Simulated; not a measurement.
## V_Mg-Cl_F in MgF2 (P4_2/mnm), charge 0

Aim: the structure, spin and electronic states of V_Mg-Cl_F in MgF2 (P4_2/mnm) with charge 0. The model is a cell of 72 host atoms with 1 site emptied and Cl put on another atom's site.

Program: an electronic-structure code. Level of theory: plane-wave PAW DFT, PBEsol; relaxation and single points of a defect supercell. Results are calculated unless marked as measured.

## 1. Starting point

The cell holds 71 atoms: 23 Mg, 47 F and 1 Cl. Cell: a = 9.279 Å, b = 9.279 Å, c = 9.191 Å, α = 90.0°, β = 90.0°, γ = 90.0°. It derives from MgF2 (space group P4_2/mnm). Nearest the centre at fractional (0.576, 0.576, 0.667): Cl70 at 1.00 Å, F28 at 2.24 Å, F48 at 2.24 Å, F54 at 2.24 Å, F34 at 2.24 Å, Mg61 at 2.75 Å, Mg67 at 2.75 Å, F15 at 2.99 Å.

Coordinates:

```xyz
71
Lattice="9.2787 0.0000 0.0000 0.0000 9.2787 0.0000 0.0000 0.0000 9.1909" Properties=species:S:1:pos:R:3 pbc="T T T"
Mg    2.3197    2.3197    1.5318
Mg    0.0000    0.0000    0.0000
F     3.2315    3.2315    0.0000
F     3.7276    0.9118    1.5318
F     1.4079    1.4079    0.0000
F     0.9118    3.7276    1.5318
Mg    2.3197    2.3197    4.5955
Mg    0.0000    0.0000    3.0636
F     3.2315    3.2315    3.0636
F     3.7276    0.9118    4.5955
F     1.4079    1.4079    3.0636
F     0.9118    3.7276    4.5955
Mg    2.3197    2.3197    7.6591
Mg    0.0000    0.0000    6.1273
F     3.2315    3.2315    6.1273
F     3.7276    0.9118    7.6591
F     1.4079    1.4079    6.1273
F     0.9118    3.7276    7.6591
Mg    2.3197    6.9591    1.5318
Mg    0.0000    4.6394    0.0000
F     3.2315    7.8709    0.0000
F     3.7276    5.5512    1.5318
F     1.4079    6.0472    0.0000
F     0.9118    8.3669    1.5318
Mg    2.3197    6.9591    4.5955
Mg    0.0000    4.6394    3.0636
F     3.2315    7.8709    3.0636
F     3.7276    5.5512    4.5955
F     1.4079    6.0472    3.0636
F     0.9118    8.3669    4.5955
Mg    2.3197    6.9591    7.6591
Mg    0.0000    4.6394    6.1273
F     3.2315    7.8709    6.1273
F     3.7276    5.5512    7.6591
F     1.4079    6.0472    6.1273
F     0.9118    8.3669    7.6591
Mg    6.9591    2.3197    1.5318
Mg    4.6394    0.0000    0.0000
F     7.8709    3.2315    0.0000
F     8.3669    0.9118    1.5318
F     6.0472    1.4079    0.0000
F     5.5512    3.7276    1.5318
Mg    6.9591    2.3197    4.5955
Mg    4.6394    0.0000    3.0636
F     7.8709    3.2315    3.0636
F     8.3669    0.9118    4.5955
F     6.0472    1.4079    3.0636
F     5.5512    3.7276    4.5955
Mg    6.9591    2.3197    7.6591
Mg    4.6394    0.0000    6.1273
F     7.8709    3.2315    6.1273
F     8.3669    0.9118    7.6591
F     6.0472    1.4079    6.1273
F     5.5512    3.7276    7.6591
Mg    6.9591    6.9591    1.5318
Mg    4.6394    4.6394    0.0000
F     7.8709    7.8709    0.0000
F     8.3669    5.5512    1.5318
F     6.0472    6.0472    0.0000
F     5.5512    8.3669    1.5318
Mg    6.9591    6.9591    4.5955
Mg    4.6394    4.6394    3.0636
F     7.8709    7.8709    3.0636
F     8.3669    5.5512    4.5955
F     6.0472    6.0472    3.0636
F     5.5512    8.3669    4.5955
Mg    6.9591    6.9591    7.6591
F     7.8709    7.8709    6.1273
F     8.3669    5.5512    7.6591
Cl    6.0472    6.0472    6.1273
F     5.5512    8.3669    7.6591
```

The host's dielectric constants go in as inputs: (2.03, 2.03, 2.06) for the electrons alone, (5.73, 5.73, 4.84) with the ions, from a response run on this crystal (DFPT, PBEsol) at that run's own cell.

The cell's shortest repeat is 9.2 Å.

## 2. Relaxation, PBEsol

Each atom starts 0.05 Å or so off its site in a random direction: a symmetric start keeps its symmetry, and would miss off-centre moves and Jahn–Teller distortions. Forces are taken at one point at (¼, ¼, ¼).

A first try with fixed occupations did not converge (60 cycles in all, 49 s). This run has a Fermi–Dirac width of 0.01 eV.

The input, q0.relax_smeared/input.yaml:

```yaml
crystal:
  lattice:
    - [4.63936861, 0.0, 0.0]
    - [0.0, 4.63936861, 0.0]
    - [0.0, 0.0, 3.06364118]
  atoms:
    - { symbol: Mg, position: [0.5, 0.5, 0.5] }
    - { symbol: Mg, position: [0.0, 0.0, 0.0] }
    - { symbol: F, position: [0.69653738, 0.69653738, 0.0] }
    - { symbol: F, position: [0.80346262, 0.19653738, 0.5] }
    - { symbol: F, position: [0.30346262, 0.30346262, 0.0] }
    - { symbol: F, position: [0.19653738, 0.80346262, 0.5] }
  supercell: [2, 2, 3]
  defects: [{ vacancy: 67 }, { substitution: { at: 70, symbol: Cl } }]
basis:
  ecutwfc: 420
  xc_grid: 2
hamiltonian:
  xc: pbesol
  pseudopotentials: { kind: paw, paw: { folder: soft_1 }, xc_functional: pbe }
kpoints:
  mp_grid: { grid: [1, 1, 1], shift: [0.25, 0.25, 0.25] }
scf:
  occupations: { method: fermi_dirac, width: 0.01 }
  max_iter: 60
output:
  forces: true
  charged_corrections:
    epsilon: [2.03, 2.03, 2.06]
    static_epsilon: [5.73, 5.73, 4.84]
    defect_position: [0.575866, 0.575866, 0.666667]
relax:
  f_tol: 0.02
  max_steps: 80
  random_displacement: { amplitude: 0.05, seed: 3766 }
checkpoint:
  write: "../q0.relax_smeared.run"
  compress: false
  write_wavefunctions: true
  write_every: 100000
```

The run is started by

```sh
$ dft run input.yaml --threads 4 --pin off --max-ram 15073MiB --backend cpu --events-out ev --progress --plain --runs-dir out
```

Numbers of over 12 decimals in the logs are rounded to 6 here.

What it wrote:

```text
[... repeated set-up lines and file paths are left out, and long positions are rounded to six places ...]
Engine: dft, aarch64-unknown-linux-gnu
Pseudopotentials: kind: paw
Pseudopotential: Mg, paw, valence charge 10, recommended cutoff 420 eV (normal), soft_1/Mg.paw
Pseudopotential: F, paw, valence charge 7, recommended cutoff 420 eV (normal), soft_1/F.paw
Pseudopotential: Cl, paw, valence charge 7, recommended cutoff 420 eV (normal), soft_1/Cl.paw
Functional definition: PBEsol
  exchange = pbesol_x
  correlation = pbesol_c
Crystal: 71 atoms, lattice volume = 791.292 Å³
Basis set: ecut = 420 eV, 15483 PW (Γ), exchange–correlation on 128×128×128 points (8 copies of the dense FFT grid, shifted against one another)
Bands: 354, of which v1, the nominal top of the filled ones, is band 283 counted from 1 (282 counted from 0)
Symmetry: 1 space group operations
k-points: 1
Non-local potential: Mg, projectors of the file, l = 0: 3, l = 1: 2, l = 2: 1
Non-local potential: F, projectors of the file, l = 0: 2, l = 1: 2, l = 2: 1
Non-local potential: Cl, projectors of the file, l = 0: 2, l = 1: 2, l = 2: 1
PAW form: soft (Blöchl's): semilocal exchange-correlation on the pseudo side does not see the compensation charge
PAW frozen core: Mg, regenerated for the run's functional, and the local potential with it (the file was generated under x = pbe(κ = 0.804, μ = 0.219515), c = pbe(β = 0.066725))
PAW frozen core: F, regenerated for the run's functional, and the local potential with it (the file was generated under x = pbe(κ = 0.804, μ = 0.219515), c = pbe(β = 0.066725))
PAW frozen core: Cl, regenerated for the run's functional, and the local potential with it (the file was generated under x = pbe(κ = 0.804, μ = 0.219515), c = pbe(β = 0.066725))
PAW one-centre angular grid: Mg, 110 points (default); XC on 64 Gauss nodes
PAW one-centre angular grid: F, 110 points (default); XC on 64 Gauss nodes
PAW one-centre angular grid: Cl, 110 points (default); XC on 64 Gauss nodes
Initial density: superposition of atomic densities (chi_scale 0.1, normalization cell, long waves kept (reshape's long-wave potential 0.39 eV rms))
Initial wavefunctions: pseudopotential atomic-orbital guess
Functional: x = pbesol(κ = 0.804, μ = 0.123457), c = pbesol(β = 0.046)
SCF iter   1: F=—  HF=-82794.021703 eV  |F-HF|=—  |Δ(HF+E_count)|=         —  Δρ=1.27e-1  dr2=1.01e2  ethr=3.10e-3  ⟨swp⟩=6.0  Hψ=1387  notcnv=0  defer=31
preconditioner: auto → Resta (q_TF=auto, 2.580 Å⁻¹)  ε∞=3.1  [insulator: Δε(μ)=0.282 eV  Ē_g=18.016 eV  σ=0.010 eV  W_gap=1.00  n_scr=250 (ndim 8)  ℏωp=25.8 eV  f_vac=0.006  D(μ)=0.00/eV (n_scr^D=0)  ε∞_Penn≈3.1]
SCF iter   2: F=—  HF=-82769.815541 eV  |F-HF|=—  |Δ(HF+E_count)|=    2.42e1  Δρ=5.33e-2  dr2=2.03e1  ethr=3.10e-3  ⟨swp⟩=3.0  Hψ=678  notcnv=0  defer=66
SCF iter   3: F=—  HF=-82767.343440 eV  |F-HF|=—  |Δ(HF+E_count)|=    2.47e0  Δρ=6.59e-2  dr2=3.74e1  ethr=3.10e-3  ⟨swp⟩=2.0  Hψ=558  notcnv=0  defer=66
SCF iter   4: F=—  HF=-82765.523575 eV  |F-HF|=—  |Δ(HF+E_count)|=    1.82e0  Δρ=4.48e-2  dr2=1.41e1  ethr=3.10e-3  ⟨swp⟩=3.0  Hψ=445  notcnv=0  defer=66
SCF iter   5: F=—  HF=-82765.224583 eV  |F-HF|=—  |Δ(HF+E_count)|=   2.99e-1  Δρ=3.89e-2  dr2=1.05e1  ethr=2.49e-3  ⟨swp⟩=2.0  Hψ=416  notcnv=0  defer=66
SCF iter   6: F=—  HF=-82765.073780 eV  |F-HF|=—  |Δ(HF+E_count)|=   1.51e-1  Δρ=5.01e-2  dr2=1.89e1  ethr=1.86e-3  ⟨swp⟩=2.0  Hψ=300  notcnv=0  defer=66
SCF iter   7: F=—  HF=-82764.724972 eV  |F-HF|=—  |Δ(HF+E_count)|=   3.49e-1  Δρ=3.18e-2  dr2=7.68e0  ethr=1.86e-3  ⟨swp⟩=1.0  Hψ=408  notcnv=0  defer=66
SCF iter   8: F=—  HF=-82764.437509 eV  |F-HF|=—  |Δ(HF+E_count)|=   2.87e-1  Δρ=2.03e-2  dr2=3.42e0  ethr=1.36e-3  ⟨swp⟩=1.0  Hψ=288  notcnv=0  defer=66
SCF iter   9: F=—  HF=-82764.343001 eV  |F-HF|=—  |Δ(HF+E_count)|=   9.45e-2  Δρ=1.58e-2  dr2=1.64e0  ethr=6.04e-4  ⟨swp⟩=1.0  Hψ=288  notcnv=0  defer=66
SCF iter  10: F=—  HF=-82764.311035 eV  |F-HF|=—  |Δ(HF+E_count)|=   3.20e-2  Δρ=1.63e-2  dr2=1.97e0  ethr=2.89e-4  ⟨swp⟩=2.0  Hψ=409  notcnv=0  defer=66
SCF iter  11: F=—  HF=-82764.318222 eV  |F-HF|=—  |Δ(HF+E_count)|=   7.19e-3  Δρ=2.58e-2  dr2=5.10e0  ethr=2.89e-4  ⟨swp⟩=1.0  Hψ=288  notcnv=0  defer=66  recentre
SCF iter  12: F=—  HF=-82764.279834 eV  |F-HF|=—  |Δ(HF+E_count)|=   3.84e-2  Δρ=8.70e-3  dr2=6.00e-1  ethr=2.89e-4  ⟨swp⟩=1.0  Hψ=288  notcnv=0  defer=66
SCF iter  13: F=—  HF=-82764.287760 eV  |F-HF|=—  |Δ(HF+E_count)|=   7.93e-3  Δρ=1.34e-2  dr2=1.58e0  ethr=1.06e-4  ⟨swp⟩=1.0  Hψ=288  notcnv=0  defer=66  recentre
SCF iter  14: F=—  HF=-82764.282256 eV  |F-HF|=—  |Δ(HF+E_count)|=   5.50e-3  Δρ=7.94e-3  dr2=4.76e-1  ethr=1.06e-4  ⟨swp⟩=1.0  Hψ=288  notcnv=0  defer=66
SCF iter  15: F=—  HF=-82764.282298 eV  |F-HF|=—  |Δ(HF+E_count)|=   4.26e-5  Δρ=7.60e-3  dr2=5.49e-1  ethr=8.40e-5  ⟨swp⟩=1.0  Hψ=288  notcnv=0  defer=66
SCF iter  16: F=—  HF=-82764.280743 eV  |F-HF|=—  |Δ(HF+E_count)|=   1.56e-3  Δρ=5.13e-3  dr2=2.38e-1  ethr=8.40e-5  ⟨swp⟩=1.0  Hψ=288  notcnv=0  defer=66
SCF iter  17: F=—  HF=-82764.280607 eV  |F-HF|=—  |Δ(HF+E_count)|=   1.36e-4  Δρ=4.88e-3  dr2=2.25e-1  ethr=4.20e-5  ⟨swp⟩=1.0  Hψ=288  notcnv=0  defer=66
SCF iter  18: F=—  HF=-82764.278894 eV  |F-HF|=—  |Δ(HF+E_count)|=   1.71e-3  Δρ=1.35e-3  dr2=1.59e-2  ethr=3.97e-5  ⟨swp⟩=1.0  Hψ=288  notcnv=0  defer=66
SCF iter  19: F=—  HF=-82764.278706 eV  |F-HF|=—  |Δ(HF+E_count)|=   1.89e-4  Δρ=7.24e-4  dr2=4.77e-3  ethr=2.80e-6  ⟨swp⟩=1.0  Hψ=288  notcnv=0  defer=66
SCF iter  20: F=—  HF=-82764.280453 eV  |F-HF|=—  |Δ(HF+E_count)|=   1.75e-3  Δρ=3.56e-4  dr2=5.59e-4  ethr=8.43e-7  ⟨swp⟩=1.0  Hψ=354  notcnv=0  defer=66
SCF iter  21: F=—  HF=-82764.280429 eV  |F-HF|=—  |Δ(HF+E_count)|=   2.43e-5  Δρ=1.44e-4  dr2=7.75e-5  ethr=9.88e-8  ⟨swp⟩=1.0  Hψ=288  notcnv=0  defer=66
SCF iter  22: F=—  HF=-82764.280428 eV  |F-HF|=—  |Δ(HF+E_count)|=   1.24e-6  Δρ=1.37e-4  dr2=1.71e-4  ethr=1.37e-8  ⟨swp⟩=2.0  Hψ=290  notcnv=0  defer=66
SCF iter  23: F=—  HF=-82764.280425 eV  |F-HF|=—  |Δ(HF+E_count)|=   2.45e-6  Δρ=7.48e-5  dr2=7.08e-5  ethr=1.37e-8  ⟨swp⟩=1.0  Hψ=288  notcnv=0  defer=66
SCF iter  24: F=—  HF=-82764.280424 eV  |F-HF|=—  |Δ(HF+E_count)|=   1.01e-6  Δρ=4.86e-5  dr2=2.84e-5  ethr=1.25e-8  ⟨swp⟩=1.0  Hψ=288  notcnv=0  defer=66
SCF iter  25: F=—  HF=-82764.280424 eV  |F-HF|=—  |Δ(HF+E_count)|=   2.74e-7  Δρ=4.23e-5  dr2=1.37e-5  ethr=5.01e-9  ⟨swp⟩=1.0  Hψ=288  notcnv=0  defer=66
SCF iter  26: F=-82764.280424 eV  HF=-82764.280424 eV  |F-HF|=2.92e-7  |Δ(HF+E_count)|=   1.42e-7  Δρ=8.52e-6  dr2=3.86e-7  ethr=1.77e-9  ⟨swp⟩=3.0  Hψ=640  notcnv=0
SCF 1 converged in 26 iterations: F = -82764.280424 eV  dr2 = 3.86e-7
  greatest PAW one-centre occupation: 1.000 electrons in one spin orbital (limit 2), on the Mg atom at site 66 (counted from 0), in its partial waves of l = 1
relax step   1: F+E_penalty+E_count = -82764.28042375 eV  Δ(F+E_penalty+E_count) = +0.000e0 eV  max|allowed force component| = 5.308e0 eV/Å  Δτ_max = 0.0000 Å  (26 SCF iters, dr2 threshold 1.00e-5 eV, accepted)
[... the SCF cycles and remarks between the steps are left out from here to the last step ...]
relax step   2: F+E_penalty+E_count = -82766.01203172 eV  Δ(F+E_penalty+E_count) = -1.732e0 eV  max|allowed force component| = 2.582e0 eV/Å  Δτ_max = 0.1948 Å  (20 SCF iters, dr2 threshold 1.00e-4 eV, accepted)
relax step   3: F+E_penalty+E_count = -82767.04239396 eV  Δ(F+E_penalty+E_count) = -1.030e0 eV  max|allowed force component| = 1.194e0 eV/Å  Δτ_max = 0.1949 Å  (21 SCF iters, dr2 threshold 1.00e-4 eV, accepted)
relax step   4: F+E_penalty+E_count = -82767.50674274 eV  Δ(F+E_penalty+E_count) = -4.643e-1 eV  max|allowed force component| = 7.728e-1 eV/Å  Δτ_max = 0.1965 Å  (40 SCF iters, dr2 threshold 1.00e-4 eV, accepted)
relax step   5: F+E_penalty+E_count = -82767.72218458 eV  Δ(F+E_penalty+E_count) = -2.154e-1 eV  max|allowed force component| = 5.259e-1 eV/Å  Δτ_max = 0.2000 Å  (19 SCF iters, dr2 threshold 1.00e-4 eV, accepted)
relax step   6: F+E_penalty+E_count = -82767.88750119 eV  Δ(F+E_penalty+E_count) = -1.653e-1 eV  max|allowed force component| = 3.589e-1 eV/Å  Δτ_max = 0.2000 Å  (16 SCF iters, dr2 threshold 1.00e-4 eV, accepted)
relax step   7: F+E_penalty+E_count = -82767.95487531 eV  Δ(F+E_penalty+E_count) = -6.737e-2 eV  max|allowed force component| = 3.132e-1 eV/Å  Δτ_max = 0.2000 Å  (15 SCF iters, dr2 threshold 5.96e-5 eV, accepted)
relax step   8: F+E_penalty+E_count = -82768.09927580 eV  Δ(F+E_penalty+E_count) = -1.444e-1 eV  max|allowed force component| = 5.465e-1 eV/Å  Δτ_max = 0.1933 Å  (16 SCF iters, dr2 threshold 4.57e-5 eV, accepted)
relax step   9: F+E_penalty+E_count = -82768.45014522 eV  Δ(F+E_penalty+E_count) = -3.509e-1 eV  max|allowed force component| = 9.522e-1 eV/Å  Δτ_max = 0.1407 Å  (8 SCF iters, dr2 threshold 1.00e-4 eV, accepted)
relax step  10: F+E_penalty+E_count = -82768.77949967 eV  Δ(F+E_penalty+E_count) = -3.294e-1 eV  max|allowed force component| = 3.155e-1 eV/Å  Δτ_max = 0.1549 Å  (6 SCF iters, dr2 threshold 1.00e-4 eV, accepted)
relax step  11: F+E_penalty+E_count = -82768.80032395 eV  Δ(F+E_penalty+E_count) = -2.082e-2 eV  max|allowed force component| = 4.569e-1 eV/Å  Δτ_max = 0.1191 Å  (6 SCF iters, dr2 threshold 1.09e-5 eV, accepted)
relax step  12: F+E_penalty+E_count = -82768.83203886 eV  Δ(F+E_penalty+E_count) = -3.171e-2 eV  max|allowed force component| = 3.566e-1 eV/Å  Δτ_max = 0.1003 Å  (6 SCF iters, dr2 threshold 2.29e-5 eV, accepted)
relax step  13: F+E_penalty+E_count = -82768.86016498 eV  Δ(F+E_penalty+E_count) = -2.813e-2 eV  max|allowed force component| = 5.016e-2 eV/Å  Δτ_max = 0.1071 Å  (5 SCF iters, dr2 threshold 7.74e-5 eV, accepted)
relax step  14: F+E_penalty+E_count = -82768.86019176 eV  Δ(F+E_penalty+E_count) = -2.679e-5 eV  max|allowed force component| = 5.336e-2 eV/Å  Δτ_max = 0.0000 Å  (6 SCF iters, accepted)
SCF iter   1: F=—  HF=-82768.862315 eV  |F-HF|=—  |Δ(HF+E_count)|=         —  Δρ=1.60e-3  dr2=7.64e-3  ethr=6.10e-6  ⟨swp⟩=6.0  Hψ=969  notcnv=0  defer=66
SCF iter   2: F=—  HF=-82768.860919 eV  |F-HF|=—  |Δ(HF+E_count)|=   1.40e-3  Δρ=8.00e-4  dr2=1.96e-3  ethr=1.35e-6  ⟨swp⟩=2.0  Hψ=671  notcnv=0  defer=66
SCF iter   3: F=—  HF=-82768.860624 eV  |F-HF|=—  |Δ(HF+E_count)|=   2.94e-4  Δρ=1.06e-4  dr2=5.57e-5  ethr=3.46e-7  ⟨swp⟩=2.0  Hψ=575  notcnv=0  defer=66
SCF iter   4: F=—  HF=-82768.862394 eV  |F-HF|=—  |Δ(HF+E_count)|=   1.77e-3  Δρ=9.44e-5  dr2=4.65e-5  ethr=9.85e-9  ⟨swp⟩=2.0  Hψ=548  notcnv=0  defer=66
SCF iter   5: F=—  HF=-82768.862387 eV  |F-HF|=—  |Δ(HF+E_count)|=   6.76e-6  Δρ=3.39e-5  dr2=5.27e-6  ethr=8.22e-9  ⟨swp⟩=2.0  Hψ=479  notcnv=0  defer=66
SCF iter   6: F=—  HF=-82768.862386 eV  |F-HF|=—  |Δ(HF+E_count)|=   7.42e-7  Δρ=1.09e-5  dr2=6.64e-7  ethr=9.31e-10  ⟨swp⟩=2.0  Hψ=479  notcnv=0  defer=66
SCF iter   7: F=-82768.862386 eV  HF=-82768.862386 eV  |F-HF|=1.18e-8  |Δ(HF+E_count)|=   5.78e-9  Δρ=1.80e-6  dr2=2.65e-8  ethr=1.77e-11  ⟨swp⟩=3.0  Hψ=1378  notcnv=0
SCF 15 converged in 7 iterations: F = -82768.862386 eV  dr2 = 2.65e-8
relax step  15: F+E_penalty+E_count = -82768.86238602 eV  Δ(F+E_penalty+E_count) = -2.194e-3 eV  max|allowed force component| = 1.842e-2 eV/Å  Δτ_max = 0.0199 Å  (7 SCF iters, accepted)
NSCF: frozen V_eff on 1 k-points
the band table was solved once a step of the walk had ended and its energy, with any forces and stress, was formed, with the checks that follow a solve (1354 applications of the Hamiltonian). They found nothing against the state; [...]
SCF converged after 7 iterations
Free energy (F): -82768.862386 eV
Harris-Foulkes:  -82768.862386 eV  (|F-HF|=1.18e-8)
Internal energy: -82768.862386 eV  (E = F + TS)
E sigma→0 (E₀):  -82768.862386 eV
Fermi energy:    4.777587 eV
--- Per-component energies (eV) ---
  E_band       = -9567.444711
  E_kinetic    = 11129.167821
  E_local      = -65454.432850  (includes V_loc(G=0)·N_el)
  E_nonlocal   = 8637.977319
  E_hartree    = 23030.461210
  E_xc         = -4309.838806
  E_vxc        = -5545.286827  (∫ρ·V_xc dr)
  E_paw        = -16625.570413  (= ΣΔE_a)
  E_vpaw       = -4395.823843  (= ΣTr[D̂ρ^β])
  E_aug_tail   = 0.029103  (compensation charges beyond the density's cutoff)
  E_ewald      = -39180.082841
  E_core_change = 3.427071  (= ΣΔE_core)
  E_smearing   = -0.000000  (= −TS)
  E_closure    = 0.000000  (closes the sum)
  Σ components = -82768.862386   (vs F -82768.862386, Δ=0.00e0)
--- Forces (eV/Å), atoms counted from 1 ---
  atom   1  Mg     0.00271706     0.00392261     0.00019481
  atom   2  Mg    -0.01605193    -0.00953675     0.00680688
  [... 12 atoms left out ...]
  atom  15  F     -0.00283347    -0.00515282    -0.00115811
  [... 12 atoms left out ...]
  atom  28  F     -0.00019165    -0.00765539    -0.00016931
  [... 5 atoms left out ...]
  atom  34  F     -0.00634985     0.00848595     0.00789384
  [... 13 atoms left out ...]
  atom  48  F      0.00746555    -0.00671051     0.00343241
  [... 5 atoms left out ...]
  atom  54  F     -0.00879397     0.00361365    -0.00270977
  [... 6 atoms left out ...]
  atom  61  Mg     0.01064922     0.01466055    -0.00383493
  atom  62  Mg     0.00052100     0.00865941     0.01062015
  [... 2 atoms left out ...]
  atom  65  F     -0.00236857     0.00728100    -0.00935163
  [... 1 atom left out ...]
  atom  67  Mg     0.00949808     0.00131799    -0.00004769
  [... 2 atoms left out ...]
  atom  70  Cl    -0.00068211    -0.00157934    -0.00014247
  [... 1 atom left out ...]
  max |Σ_I F_I| component: 7.60e-5 eV/Å
--- Band table (eV) ---
  k-point 0: bands = ["-68.8977", "-68.8959", "-68.6172", "-68.6118", [... 346 left out ...] "17.6419", "17.6985", "17.7419", "17.7788"]
--- Relaxed structure (15 steps of the walk, 15 accepted, 0 SCFs on fresh bases) ---
  F+E_penalty+E_count = -82768.86238602 eV   max|allowed force component| = 1.842e-2 eV/Å
  atoms:
    - { symbol: Mg, position: [0.252634, 0.252686, 0.167206] }
    - { symbol: Mg, position: [0.003364, 0.006247, 0.001895] }
    [... 12 atoms left out ...]
    - { symbol: F, position: [0.341090, 0.341375, 0.667289] }
    [... 12 atoms left out ...]
    - { symbol: F, position: [0.371329, 0.604819, 0.454655] }
    [... 5 atoms left out ...]
    - { symbol: F, position: [0.444575, 0.625779, 0.827316] }
    [... 13 atoms left out ...]
    - { symbol: F, position: [0.625821, 0.444194, 0.506420] }
    [... 5 atoms left out ...]
    - { symbol: F, position: [0.604717, 0.371220, 0.879709] }
    [... 6 atoms left out ...]
    - { symbol: Mg, position: [0.755108, 0.758724, 0.488345] }
    - { symbol: Mg, position: [0.494946, 0.507291, 0.330339] }
    [... 2 atoms left out ...]
    - { symbol: F, position: [0.652215, 0.658390, 0.331886] }
    [... 1 atom left out ...]
    - { symbol: Mg, position: [0.758980, 0.755502, 0.846294] }
    [... 2 atoms left out ...]
    - { symbol: Cl, position: [0.551688, 0.551454, 0.667000] }
    [... 1 atom left out ...]
```

It took 4.5 min on 4 threads of Arm Neoverse V2, shared host; peak memory 1.8 GiB; 17 min of CPU time.

Step by step:

| step | energy less that of the first step (eV) | largest force component (eV/Å) |
| --- | --- | --- |
| 1 | 0.0000 | 5.3082 |
| 2 | -1.7316 | 2.5823 |
| 3 | -2.7620 | 1.1944 |
| 4 | -3.2263 | 0.7728 |
| 5 | -3.4418 | 0.5259 |
| 6 | -3.6071 | 0.3589 |
| 7 | -3.6745 | 0.3132 |
| 8 | -3.8189 | 0.5465 |
| 9 | -4.1697 | 0.9522 |
| 10 | -4.4991 | 0.3155 |
| 11 | -4.5199 | 0.4569 |
| 12 | -4.5516 | 0.3566 |
| 13 | -4.5797 | 0.0502 |
| 14 | -4.5798 | 0.0534 |
| 15 | -4.5820 | 0.0184 |

The atoms that moved most (Å, from the sites as typed, ahead of the random displacement, the mean shift of all atoms taken out):

| atom | dx | dy | dz | length |
| --- | --- | --- | --- | --- |
| Cl70 | -0.927 | -0.929 | -0.002 | 1.312 |
| F54 | 0.061 | -0.282 | 0.421 | 0.511 |
| F28 | -0.280 | 0.062 | -0.422 | 0.510 |
| F34 | 0.399 | 0.257 | -0.060 | 0.478 |
| F48 | 0.257 | 0.395 | 0.054 | 0.475 |
| F41 | 0.130 | -0.175 | 0.078 | 0.232 |
| F29 | -0.175 | 0.129 | -0.078 | 0.231 |
| Mg67 | 0.085 | 0.052 | 0.114 | 0.152 |

The largest force component ends at 0.0184 eV/Å, within the tolerance of 0.02 eV/Å. The energy fell by 4.58 eV, counted from the randomly displaced start.

Neighbours of the ideal centre at the end:

| atom | distance (Å) |
| --- | --- |
| Cl70 | 0.319 |
| F48 | 1.969 |
| F34 | 1.969 |
| F28 | 2.733 |
| F54 | 2.741 |
| Mg61 | 2.886 |
| Mg67 | 2.897 |
| F15 | 3.079 |

Among the atoms that came to bonding distance: F34–Cl70 1.91 Å (from 2.82); F48–Cl70 1.91 Å (from 2.82).

(Continued in part 2 of 2.)

[Logs are printed without paths, hosts, clocks, repeated set-up lines and the standing remarks that a program may print on its own settings, such as how far it seeks lower states.]

[Hosts, paths, dates, database ids (printed as entryN), source tags and the programs' standing remarks are cut or masked in the printed files.]

[A defect's name tells the site on which it was built; relaxed atoms can leave that site.]

[For some hosts the program warned that the k-mesh of the response run may be too coarse for force constants and the static dielectric constant; such warnings are not shown here.]
